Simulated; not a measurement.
## Tuning the hybrid under G0W0: Cs2HgSe2 (Pbam)

Wanted: the sensitivity of G0W0 for Cs2HgSe2 (Pbam) to the exact-exchange fraction.

Method: G0W0 on a series of starts, plane waves, PAW.

This is a report of a sequence of runs, with most program output left out.

### Step 1. Starting point

The structure is orthorhombic, space group Pbam (No. 55). Conventional cell: a = 8.185 Å, b = 10.330 Å, c = 4.711 Å, α = 90.00°, β = 90.00°, γ = 90.00°. Nearest to Cs lie 6 Se at 3.66 to 3.72 Å and 1 Cs at 3.87 Å. Hg has 2 Se at 2.41 Å nearest. Se has 1 Hg at 2.41 Å and 6 Cs at 3.66 to 3.72 Å nearest. Farther neighbours and most contacts between anions are not listed.

The cell and positions come from the Crystallography Open Database and are kept as given unless a step says otherwise. Spin-orbit coupling is left out unless a step names it.

### Step 2. Start PBE

Now the one-shot GW correction: screening in the RPA, then the self-energy of the levels asked for. This step takes PAW set soft_1 files.

This step: G0W0 on PBE, plane waves, PAW; PAW set soft_1.

input.yaml

```yaml
crystal:
  lattice:
    - [8.1849, 0.0, 0.0]
    - [0.0, 10.3302, 0.0]
    - [0.0, 0.0, 4.7112]
  atoms:
    - { symbol: Cs, position: [0.39222, 0.83311, 0.5] }
    - { symbol: Cs, position: [0.60778, 0.16689, 0.5] }
    - { symbol: Cs, position: [0.89222, 0.66689, 0.5] }
    - { symbol: Cs, position: [0.10778, 0.33311, 0.5] }
    - { symbol: Hg, position: [0.5, 0.5, 0.0] }
    - { symbol: Hg, position: [0.0, 0.0, 0.0] }
    - { symbol: Se, position: [0.23025, 0.59445, 0.0] }
    - { symbol: Se, position: [0.76975, 0.40555, 0.0] }
    - { symbol: Se, position: [0.73025, 0.90555, 0.0] }
    - { symbol: Se, position: [0.26975, 0.09445, 0.0] }
kpoints:
  mp_grid: { grid: [2, 2, 4] }
hamiltonian:
  xc: pbe
  pseudopotentials: { kind: paw, paw: { folder: soft_1 } }
scf:
  occupations: { method: fixed }
gw:
  n_empty_bands: 1043
  ecut_chi: 110.0
  qp_bands: [v3, c3]
  qp_kpoints: band_edges
  screening: { model: contour_deformation }
```

The run is started by

```sh
dft run input.yaml --threads 2 --pin off --max-ram 92160MiB --backend cuda --events-out ev --progress --plain --runs-dir out --devices 1 --max-vram 13GiB
```

It took 5.4 min on 1 × NVIDIA H100 80GB HBM3 (shared by 6 runs) with 2 threads of AMD EPYC 7R13 (Zen 3), shared host; peak memory 5.2 GiB; 9.8 min of CPU time.

Numbers from this step:

```yaml
bands_summed: 1113
rpa_eps_infinity_on_this_mesh_eigenvalues: 3.318, 3.607, 4.578
plane_waves_in_the_screening_matrix: 1017
q_points_in_the_mesh: 16
g0w0_gap_on_the_mesh: 3.446 eV
k_of_the_valence_top: -0.5, 0, 0
k_of_the_conduction_bottom: 0, 0, 0
starting_gap_on_the_mesh: 2.004 eV
z_at_the_valence_top: 0.7532
z_at_the_conduction_bottom: 0.8032
least_direct_g0w0_gap_on_the_computed_points: 3.481 eV
```

The gap on the mesh goes from 2.00 eV to 3.45 eV, a correction of +1.44 eV. Between the two edge states, bare exchange in place of the xc potential would open the gap by 6.40 eV, and correlation takes back 4.96 eV.

### Step 3. Start PBE with 30 % screened exact exchange

The share of exact exchange in the start is moved, to follow start and result together. These starts are built on PBE, whatever the semilocal base run was.

This step: G0W0 on PBE with a share 0.3 of screened exact exchange (omega 0.2078 1/A), plane waves, PAW; PAW set soft_1.

Changes to input.yaml since step 2:

```diff
@@ -19,3 +19,6 @@
 hamiltonian:
-  xc: pbe
+  xc:
+    exchange: pbe
+    correlation: pbe
+    exx: { coeff: 0.3, omega: 0.2078 }
   pseudopotentials: { kind: paw, paw: { folder: soft_1 } }
```

Elapsed: 11 min, on 1 × NVIDIA H100 80GB HBM3 (shared by 6 runs) with 2 threads; peak memory 5.6 GiB; 17 min of CPU time.

Numbers from this step:

* bands summed: 1113
* RPA ε∞ on this mesh (eigenvalues): 2.813, 3.019, 3.741
* plane waves in the screening matrix: 1017
* q-points in the mesh: 16
* G0W0 gap on the mesh: 3.968 eV
* k of the valence top: -0.5, 0, 0
* k of the conduction bottom: 0, 0, 0
* starting gap on the mesh: 3.072 eV
* Z at the valence top: 0.7920
* Z at the conduction bottom: 0.8355
* least direct G0W0 gap on the computed points: 4.007 eV

Against the run with 2×2×4 mesh, 1043 empty bands, screening to 110 eV, PAW set soft_1 files on PBE, the gap moves by +0.52 eV, while the start moved by +1.07 eV.

### Step 4. Start PBE with 35 % screened exact exchange

This step: G0W0 on PBE with a share 0.35 of screened exact exchange (omega 0.2078 1/A), plane waves, PAW; PAW set soft_1.

Changes to input.yaml since step 3:

```diff
@@ -22,3 +22,3 @@
     correlation: pbe
-    exx: { coeff: 0.3, omega: 0.2078 }
+    exx: { coeff: 0.35, omega: 0.2078 }
   pseudopotentials: { kind: paw, paw: { folder: soft_1 } }
```

Run time: 11 min. Hardware: 1 × NVIDIA H100 80GB HBM3 (shared by 6 runs) with 2 threads; peak memory 5.6 GiB.

Numbers from this step:

- bands summed: 1113
- RPA ε∞ on this mesh (eigenvalues): 2.751, 2.946, 3.634
- plane waves in the screening matrix: 1017
- G0W0 gap on the mesh: 4.045 eV
- k of the valence top: -0.5, 0, 0
- k of the conduction bottom: 0, 0, 0
- starting gap on the mesh: 3.258 eV
- least direct G0W0 gap on the computed points: 4.084 eV

Against the run with 2×2×4 mesh, 1043 empty bands, screening to 110 eV, PAW set soft_1 files on PBE with 30 % screened exact exchange, the gap moves by +0.08 eV, while the start moved by +0.19 eV.

### Step 5. Start PBE with 40 % screened exact exchange

This step: G0W0 on PBE with a share 0.4 of screened exact exchange (omega 0.2078 1/A), plane waves, PAW; PAW set soft_1.

Changes to input.yaml since step 4:

```diff
@@ -22,3 +22,3 @@
     correlation: pbe
-    exx: { coeff: 0.35, omega: 0.2078 }
+    exx: { coeff: 0.4, omega: 0.2078 }
   pseudopotentials: { kind: paw, paw: { folder: soft_1 } }
```

Wall time 8.4 min (1 × NVIDIA H100 80GB HBM3 (shared by 6 runs) with 2 threads); peak memory 5.7 GiB.

This step gave:

- bands summed: 1113
- RPA ε∞ on this mesh (eigenvalues): 2.693, 2.879, 3.534
- plane waves in the screening matrix: 1017
- G0W0 gap on the mesh: 4.119 eV
- k of the valence top: -0.5, 0, 0
- k of the conduction bottom: 0, 0, 0
- starting gap on the mesh: 3.445 eV
- least direct G0W0 gap on the computed points: 4.159 eV

Against the run with 2×2×4 mesh, 1043 empty bands, screening to 110 eV, PAW set soft_1 files on PBE with 35 % screened exact exchange, the gap moves by +0.07 eV, while the start moved by +0.19 eV.

### Step 6. Start PBE with 60 % screened exact exchange

This step: G0W0 on PBE with a share 0.6 of screened exact exchange (omega 0.2078 1/A), plane waves, PAW; PAW set soft_1.

Changes to input.yaml since step 5:

```diff
@@ -22,3 +22,3 @@
     correlation: pbe
-    exx: { coeff: 0.4, omega: 0.2078 }
+    exx: { coeff: 0.6, omega: 0.2078 }
   pseudopotentials: { kind: paw, paw: { folder: soft_1 } }
```

Wall time 7 min (1 × NVIDIA H100 80GB HBM3 (shared by 6 runs) with 2 threads); peak memory 5.6 GiB.

Numbers from this step:

| Quantity | Value |
| --- | --- |
| bands summed | 1113 |
| RPA ε∞ on this mesh (eigenvalues) | 2.497, 2.649, 3.192 |
| plane waves in the screening matrix | 1017 |
| G0W0 gap on the mesh | 4.396 eV |
| k of the valence top | -0.5, 0, 0 |
| k of the conduction bottom | 0, 0, 0 |
| starting gap on the mesh | 4.210 eV |
| least direct G0W0 gap on the computed points | 4.438 eV |

Against the run with 2×2×4 mesh, 1043 empty bands, screening to 110 eV, PAW set soft_1 files on PBE with 40 % screened exact exchange, the gap moves by +0.28 eV, while the start moved by +0.76 eV.

### Step 7. The series

All with 2×2×4 mesh, 1043 empty bands, screening to 110 eV, PAW set soft_1 files. The hybrids mix exact exchange into PBE, at short range alone; the row at zero is PBE. Times are wall times on 1 × NVIDIA H100 80GB HBM3 (shared by 6 runs) with 2 threads of AMD EPYC 7R13 (Zen 3), shared host, good to a factor of about two.

| exact-exchange fraction | starting gap (eV) | G0W0 gap (eV) | shift (eV) | mean RPA ε∞ | time |
| --- | --- | --- | --- | --- | --- |
| 0 | 2.00 | 3.45 | +1.44 | 3.83 | 5.4 min |
| 0.3 | 3.07 | 3.97 | +0.90 | 3.19 | 11 min |
| 0.35 | 3.26 | 4.04 | +0.79 | 3.11 | 11 min |
| 0.4 | 3.44 | 4.12 | +0.67 | 3.04 | 8.4 min |
| 0.6 | 4.21 | 4.40 | +0.19 | 2.78 | 7 min |

The parts of the quasiparticle energy at the two band edges (eV; QP = start + Σx + Σc − Vxc):

| run | edge | start | Σx | Σc | Vxc | Z | QP |
| --- | --- | --- | --- | --- | --- | --- | --- |
| PBE | valence top | 5.17 | -17.60 | 1.97 | -14.66 | 0.75 | 4.19 |
| PBE | conduction bottom | 7.18 | -9.41 | -2.99 | -12.87 | 0.80 | 7.64 |
| PBE with 60 % screened exact exchange | valence top | 3.64 | -17.53 | 1.42 | -16.19 | 0.82 | 3.72 |
| PBE with 60 % screened exact exchange | conduction bottom | 7.85 | -8.11 | -2.79 | -11.17 | 0.86 | 8.12 |

For a hybrid start, Vxc holds its share of exact exchange.

### Step 8. What came out

| Quantity | Value |
| --- | --- |
| PBE | start 2.00 eV, G0W0 3.45 eV |
| PBE with 30 % screened exact exchange | start 3.07 eV, G0W0 3.97 eV |
| PBE with 35 % screened exact exchange | start 3.26 eV, G0W0 4.04 eV |
| PBE with 40 % screened exact exchange | start 3.44 eV, G0W0 4.12 eV |
| PBE with 60 % screened exact exchange | start 4.21 eV, G0W0 4.40 eV |
| known limits | not at the basis limit; no spin-orbit coupling; coarse k mesh |

**Reading.** From 0 to 0.6 the starting gap changes by +2.21 eV and the G0W0 gap by +0.95 eV, while the mean ε∞ goes from 3.83 to 2.78. The correction stays positive over the whole series, so no start here reproduces itself. Bands and cutoff are finite, so the gap is not at the basis limit. The miss can reach some tenths of an eV and take either sign; the mesh is an error of its own. The 2×2×4 mesh is coarse for this cell (its supercell is 16 Å along the shortest edge). The RPA ε∞ on it, from the PBE start, is 3.32, 3.61 and 4.58; such meshes misread the long-range screening, most where the gap is narrow. The many-body steps are scalar-relativistic: spin-orbit coupling is not in them.

[Paths, hosts, dates, memory and timing lines, banners, echoed tables and standing remarks are left out of the program output.]

[Logs are printed without paths, hosts, clocks, repeated set-up lines and the standing remarks that a program may print on its own settings, such as how far it seeks lower states.]

[Runs of the session that timed out or met a known fault of the program may be left out.]

[Cells called generated may have been cut or substituted from an entry of the Crystallography Open Database or the Materials Project.]

[Hosts, paths, dates, database ids (printed as entryN), source tags and the programs' standing remarks are cut or masked in the printed files.]
